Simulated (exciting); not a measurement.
# BiF3: the Bi L₃ edge from the Bethe–Salpeter equation, part 2 of 2

How far do the exchange and direct terms reshape the Bi L₃ edge of BiF3?

exciting sodium; X-ray absorption, core-level Bethe-Salpeter equation, exchange and statically screened direct term, Tamm-Dancoff, all-electron LAPW+lo LDA.

So far. Step 5 (Independent particles): Maxima (height): 12.9 eV (0.87). Against the singlet run the r.m.s. difference is 37 %. Moving the earlier curve by +3.2 eV leaves 9 %. The highest maximum lies at 12.9 eV (0.87), against 9.4 eV (1.00). Step 6 (Exchange alone): Maxima (height): 12.9 eV (0.87). The spectrum is that of the independent-particle run within 1 %.

### 8. Local-field cutoff

Changed against the first singlet run: cutoff of the screened term (bohr⁻¹) from 3 to 4.

Input file input.xml:

```
<input>
  <title>BiF3</title>
  <structure speciespath="." autormt="false" epslat="1.0e-5">
    <crystal>
      <basevect>0.0000000000 5.4643320610 5.4643320610</basevect>
      <basevect>5.4643320610 0.0000000000 5.4643320610</basevect>
      <basevect>5.4643320610 5.4643320610 0.0000000000</basevect>
    </crystal>
    <species speciesfile="Bi.xml" rmt="2.295">
      <atom coord="0.0000000000 0.0000000000 0.0000000000"/>
    </species>
    <species speciesfile="F.xml" rmt="2.295">
      <atom coord="0.7500000000 0.7500000000 0.7500000000"/>
      <atom coord="0.2500000000 0.2500000000 0.2500000000"/>
      <atom coord="0.5000000000 0.5000000000 0.5000000000"/>
    </species>
  </structure>
  <groundstate do="skip" xctype="LDA_PW" ngridk="4 4 4" rgkmax="7" gmaxvr="14" nempty="8" swidth="0.001" maxscl="100" epsengy="1e-5"/>
  <xs xstype="BSE" ngridk="4 4 4" ngridq="4 4 4" vkloff="0.097 0.273 0.493" rgkmax="7" nempty="23" gqmax="4" lmaxapwwf="5" lmaxemat="3" broad="0.10988" tevout="true">
    <energywindow intv="487.780 489.397" points="439"/>
    <screening screentype="full" nempty="41"/>
    <BSE xas="true" xasspecies="1" xasatom="1" xasedge="L3" bsetype="singlet" nstlxas="1 19"/>
    <qpointset>
      <qpoint>0 0 0</qpoint>
    </qpointset>
    <plan>
      <doonly task="xsgeneigvec"/>
      <doonly task="screen"/>
      <doonly task="scrcoulint"/>
    </plan>
  </xs>
</input>
```

Input file input.xml for the exchange start (cutoff and plan only):

```
  gqmax="2"
  <plan>
    <doonly task="exccoulint"/>
  </plan>
```

Launch:

```sh
$ OMP_NUM_THREADS=1 mpirun -n 2 exciting
$ OMP_NUM_THREADS=1 mpirun -n 2 exciting
```

Numbers of over 12 decimals in the logs are rounded to 6 here.

Log:

```text
| EXCITING SODIUM started for task xsgeneigvec ( 301)                          =
One-shot GS runs for BSE calculations
One-shot GS runs for k+qmt/2 grids
Info(xsgeneigvec): Generating eigenvectors for Q-point      1
Info(xsgeneigvec): Generation of eigenvectors finished
| EXCITING SODIUM started for task screen ( 430)                               =
Info(screenlauncher): Calculating screening for unshifted q-grid.
Info(screenlauncher): Number of q points:       8
Info(screenlauncher): lowest (partially)  unoccupied state:     19
Info(screenlauncher): highest (partially) occupied state  :     18
Info(screenlauncher): number of occupied states considered:   18
Info(screenlauncher): number of unoccupied states considered:   42
Info(screenlauncher): Starting loop over q-points
Info(screenlauncher): Screening for unshifted q-grid finished
Info(screenlauncher): Screening finished
| EXCITING SODIUM started for task scrcoulint ( 440)                           =
Info(scrcoulintlauncher): Setting up screened Coulomb interaction matrix W.
Info(scrcoulintlauncher): Using momentum transfer vectors from list :   1 to  1
Info(scrcoulintlauncher): Calculating screened Coulomb interaction matrix W
Info(scrcoulintlauncher): Momentum transfer list index: iqmt=  1
Info(scrcoulintlauncher): Momentum transfer: vqmtl=   0.000   0.000   0.000
Info(scrcoulintlauncher): Calculating RR block of W
Info(scrcoulint): Inspecting occupations...
Info(setranges_modxs): Number of non-reduced k-points:       64
Info(setranges_modxs): Number of states considered:       42
Info(setranges_modxs): Number of (partially) occupied states:       68
Info(setranges_modxs): Highest (partially) occupied states:       18
Info(setranges_modxs): Number of (partially) unoccupied states:       24
Info(setranges_modxs): Lowest (partially) unoccupied states:       19
Info(scrcoulint): Selecting transitions...
Info(select_transitions): Inspecting transitions in the  band interval:
  lowest occupied state:   7
  highest occupied state:  10
  lowest unoccupied state:  19
  highest unoccupied state:  37
  Opening gap with a scissor of:      0.000/H      0.000/eV
Info(select_transitions): Number of participating transitions:    4864
Info(scrcoulint): Size of file SCCLI will be about     0.179024 GB
Info(scrcoulint): Using q-grid
Info(scrcoulint): Number of reduced q-points:      8
Info(scrcoulint): Number of non-reduced q-points:     64
Info(scrcoulint): Calculating W(G1,G2,qr) fourier coefficients
Info(scrcoulint): Calculating W matrix elements
Info(scrcoulintlauncher): Screened coulomb interaction finished for iqmt=   1
| EXCITING SODIUM started for task exccoulint ( 441)                           =
Info(exccoulintlauncher): Setting up exchange interaction matrix V.
Info(exccoulintlauncher): Using momentum transfer vectors from list :   1 to  1
Info(exccoulintlauncher):Calculating exchange interaction matrix V
Info(exccoulintlauncher): Momentum transfer list index: iqmt=  1
Info(exccoulintlauncher): Momentum transfer: vqmtl=   0.000   0.000   0.000
Info(exccoulintlauncher): Calculating RR block of V
Info(exccoulint): Inspecting occupations...
Info(setranges_modxs): Number of non-reduced k-points:       64
Info(setranges_modxs): Number of states considered:       42
Info(setranges_modxs): Number of (partially) occupied states:       68
Info(setranges_modxs): Highest (partially) occupied states:       18
Info(setranges_modxs): Number of (partially) unoccupied states:       24
Info(setranges_modxs): Lowest (partially) unoccupied states:       19
Info(exccoulint): Selecting transitions...
Info(select_transitions): Inspecting transitions in the  band interval:
  lowest occupied state:   7
  highest occupied state:  10
  lowest unoccupied state:  19
  highest unoccupied state:  37
  Opening gap with a scissor of:      0.000/H      0.000/eV
Info(select_transitions): Number of participating transitions:    4864
Info(exccoulint): Size of file EXCLI will be about     0.179024 GB
```

Elapsed: 24 min, on 2 MPI ranks of Arm Neoverse V1, shared host.

The run was cut off at its time limit.

### 9. Shipped basis

Changed against the first singlet run: added local orbitals (Ha) from 0.9 to none.

input.xml, as its differences from that of step 8:

```diff
@@ -18,4 +18,4 @@
   <groundstate do="skip" xctype="LDA_PW" ngridk="4 4 4" rgkmax="7" gmaxvr="14" nempty="8" swidth="0.001" maxscl="100" epsengy="1e-5"/>
-  <xs xstype="BSE" ngridk="4 4 4" ngridq="4 4 4" vkloff="0.097 0.273 0.493" rgkmax="7" nempty="23" gqmax="4" lmaxapwwf="5" lmaxemat="3" broad="0.10988" tevout="true">
-    <energywindow intv="487.780 489.397" points="439"/>
+  <xs xstype="BSE" ngridk="4 4 4" ngridq="4 4 4" vkloff="0.097 0.273 0.493" rgkmax="7" nempty="23" gqmax="3" lmaxapwwf="5" lmaxemat="3" broad="0.10988" tevout="true">
+    <energywindow intv="487.783 489.399" points="439"/>
     <screening screentype="full" nempty="41"/>
@@ -27,2 +27,5 @@
       <doonly task="xsgeneigvec"/>
+      <doonly task="writepmatxs"/>
+      <doonly task="scrgeneigvec"/>
+      <doonly task="scrwritepmat"/>
       <doonly task="screen"/>
```

Input file input.xml for the exchange start (cutoff and plan only):

```
  gqmax="2"
  <plan>
    <doonly task="exccoulint"/>
  </plan>
```

Log:

```text
| EXCITING SODIUM started for task xsgeneigvec ( 301)                          =
One-shot GS runs for BSE calculations
One-shot GS runs for k+qmt/2 grids
Info(xsgeneigvec): Generating eigenvectors for Q-point      1
Info(xsgeneigvec): Generation of eigenvectors finished
| EXCITING SODIUM started for task writepmatxs ( 320)                          =
Info(writepmatxs): Momentum matrix elements finished
| EXCITING SODIUM started for task scrgeneigvec ( 401)                         =
One-shot GS runs for BSE calculations
One-shot GS runs for k+qmt/2 grids
Info(xsgeneigvec): Generating eigenvectors for Q-point      1
Using screening GS parameters.
Info(xsgeneigvec): Generation of eigenvectors finished
| EXCITING SODIUM started for task scrwritepmat ( 420)                         =
Info(writepmatxs): Momentum matrix elements finished
Info(scrwritepmat): Momentum matrix elements for screening finished
| EXCITING SODIUM started for task screen ( 430)                               =
Info(screenlauncher): Calculating screening for unshifted q-grid.
Info(screenlauncher): Number of q points:       8
Info(screenlauncher): lowest (partially)  unoccupied state:     19
Info(screenlauncher): highest (partially) occupied state  :     18
Info(screenlauncher): number of occupied states considered:   18
Info(screenlauncher): number of unoccupied states considered:   42
Info(screenlauncher): Starting loop over q-points
Info(screenlauncher): Screening for unshifted q-grid finished
Info(screenlauncher): Screening finished
| EXCITING SODIUM started for task scrcoulint ( 440)                           =
Info(scrcoulintlauncher): Setting up screened Coulomb interaction matrix W.
Info(scrcoulintlauncher): Using momentum transfer vectors from list :   1 to  1
Info(scrcoulintlauncher): Calculating screened Coulomb interaction matrix W
Info(scrcoulintlauncher): Momentum transfer list index: iqmt=  1
Info(scrcoulintlauncher): Momentum transfer: vqmtl=   0.000   0.000   0.000
Info(scrcoulintlauncher): Calculating RR block of W
Info(scrcoulint): Inspecting occupations...
Info(setranges_modxs): Number of non-reduced k-points:       64
Info(setranges_modxs): Number of states considered:       42
Info(setranges_modxs): Number of (partially) occupied states:       68
Info(setranges_modxs): Highest (partially) occupied states:       18
Info(setranges_modxs): Number of (partially) unoccupied states:       24
Info(setranges_modxs): Lowest (partially) unoccupied states:       19
Info(scrcoulint): Selecting transitions...
Info(select_transitions): Inspecting transitions in the  band interval:
  lowest occupied state:   7
  highest occupied state:  10
  lowest unoccupied state:  19
  highest unoccupied state:  37
  Opening gap with a scissor of:      0.000/H      0.000/eV
Info(select_transitions): Number of participating transitions:    4864
Info(scrcoulint): Size of file SCCLI will be about     0.179024 GB
Info(scrcoulint): Using q-grid
Info(scrcoulint): Number of reduced q-points:      8
Info(scrcoulint): Number of non-reduced q-points:     64
Info(scrcoulint): Calculating W(G1,G2,qr) fourier coefficients
Info(scrcoulint): Calculating W matrix elements
Info(scrcoulintlauncher): Screened coulomb interaction finished for iqmt=   1
| EXCITING SODIUM started for task exccoulint ( 441)                           =
Info(exccoulintlauncher): Setting up exchange interaction matrix V.
Info(exccoulintlauncher): Using momentum transfer vectors from list :   1 to  1
Info(exccoulintlauncher):Calculating exchange interaction matrix V
Info(exccoulintlauncher): Momentum transfer list index: iqmt=  1
Info(exccoulintlauncher): Momentum transfer: vqmtl=   0.000   0.000   0.000
Info(exccoulintlauncher): Calculating RR block of V
Info(exccoulint): Inspecting occupations...
Info(setranges_modxs): Number of non-reduced k-points:       64
Info(setranges_modxs): Number of states considered:       42
Info(setranges_modxs): Number of (partially) occupied states:       68
Info(setranges_modxs): Highest (partially) occupied states:       18
Info(setranges_modxs): Number of (partially) unoccupied states:       24
Info(setranges_modxs): Lowest (partially) unoccupied states:       19
Info(exccoulint): Selecting transitions...
Info(select_transitions): Inspecting transitions in the  band interval:
  lowest occupied state:   7
  highest occupied state:  10
  lowest unoccupied state:  19
  highest unoccupied state:  37
  Opening gap with a scissor of:      0.000/H      0.000/eV
Info(select_transitions): Number of participating transitions:    4864
Info(exccoulint): Size of file EXCLI will be about     0.179024 GB
```

Elapsed: 14 min, on 2 MPI ranks.

The run was cut off at its time limit.

### 10. The levels of theory side by side

| level | curve passes 0.15 (eV) | highest maximum (eV) | its height |
| --- | --- | --- | --- |
| IP | 3.9 | 12.9 | 0.87 |
| RPA | 3.9 | 12.9 | 0.87 |
| singlet | 0.7 | 9.4 | 1.00 |

| E (eV) | IP | RPA | singlet |
| --- | --- | --- | --- |
| -12.0 | 0.02 | 0.02 | 0.03 |
| -11.0 | 0.02 | 0.02 | 0.03 |
| -10.0 | 0.03 | 0.03 | 0.03 |
| -9.0 | 0.03 | 0.03 | 0.04 |
| -8.0 | 0.03 | 0.03 | 0.04 |
| -7.0 | 0.03 | 0.03 | 0.05 |
| -6.0 | 0.04 | 0.04 | 0.05 |
| -5.0 | 0.04 | 0.04 | 0.06 |
| -4.0 | 0.05 | 0.05 | 0.07 |
| -3.0 | 0.05 | 0.05 | 0.08 |
| -2.0 | 0.06 | 0.06 | 0.09 |
| -1.0 | 0.07 | 0.07 | 0.11 |
| 0.0 | 0.08 | 0.08 | 0.13 |
| 1.0 | 0.09 | 0.09 | 0.16 |
| 2.0 | 0.11 | 0.11 | 0.19 |
| 3.0 | 0.13 | 0.13 | 0.24 |
| 4.0 | 0.15 | 0.15 | 0.31 |
| 5.0 | 0.19 | 0.19 | 0.41 |
| 6.0 | 0.24 | 0.24 | 0.56 |
| 7.0 | 0.32 | 0.32 | 0.74 |
| 8.0 | 0.42 | 0.42 | 0.90 |
| 9.0 | 0.56 | 0.56 | 0.99 |
| 10.0 | 0.70 | 0.70 | 0.99 |
| 11.0 | 0.81 | 0.81 | 0.93 |
| 12.0 | 0.86 | 0.86 | 0.85 |
| 13.0 | 0.87 | 0.87 | 0.78 |
| 14.0 | 0.86 | 0.86 | 0.73 |
| 15.0 | 0.85 | 0.85 | 0.69 |
| 16.0 | 0.84 | 0.84 | 0.64 |
| 17.0 | 0.82 | 0.82 | 0.58 |
| 18.0 | 0.78 | 0.78 | 0.51 |

### 11. Results

* absorber and edge: Bi L₃, atom 1
* surroundings: 8 F at 2.50 Å and 6 F at 2.89 Å (cube and octahedron, as in bcc, site symmetry m-3m)
* first bright state: 7.95 eV from the Kohn–Sham onset, on this mesh
* highest maximum: 9.4 eV
* cost of the BSE run: 24 min on 2 MPI ranks of Arm Neoverse V1, shared host; the last task ran on as many threads

Is a core exciton bound? No bright one: the first bright state (over 5 % of the brightest) lies at 7.95 eV from the Kohn–Sham onset and at 7.89 eV from the lowest bare transition of its own mesh; weaker or dark states reach down to -1.94 eV. Changing the half width (eV) from 2.99 to 8.97 alters the spectrum by 44 % r.m.s. Exchange alone changes the independent-particle spectrum by 0.0 % r.m.s. A mesh of 64 points doesn't converge binding energies, and fine structure above the first lines is partly noise of the mesh. The kernel cutoff is low for a compact core orbital, so the effect of exchange is a lower bound. The zero comes from the unshifted 4×4×4 ground-state mesh; it is exact only where the band minimum lies on that mesh. The conduction states carry no spin here, so the exchange coupling to the spinor core hole is only partly held. This core level is treated alone, with no coupling to its spin–orbit partner. The Kohn–Sham onset, 13285 eV, is no photon energy (tabulated edge of the element: 13419 eV): the scale needs a rigid shift. No quasiparticle correction widens the gap or stretches the bands. Vibrations and energy-dependent lifetimes are left out. The structure is a published determination, not relaxed.

[Banner, clock and machine lines of the logs are left out without a mark of their own.]

[Logs are printed without paths, hosts, clocks, repeated set-up lines and the standing remarks that a program may print on its own settings, such as how far it seeks lower states.]

[Hosts, paths, dates, database ids (printed as entryN), source tags and the programs' standing remarks are cut or masked in the printed files.]
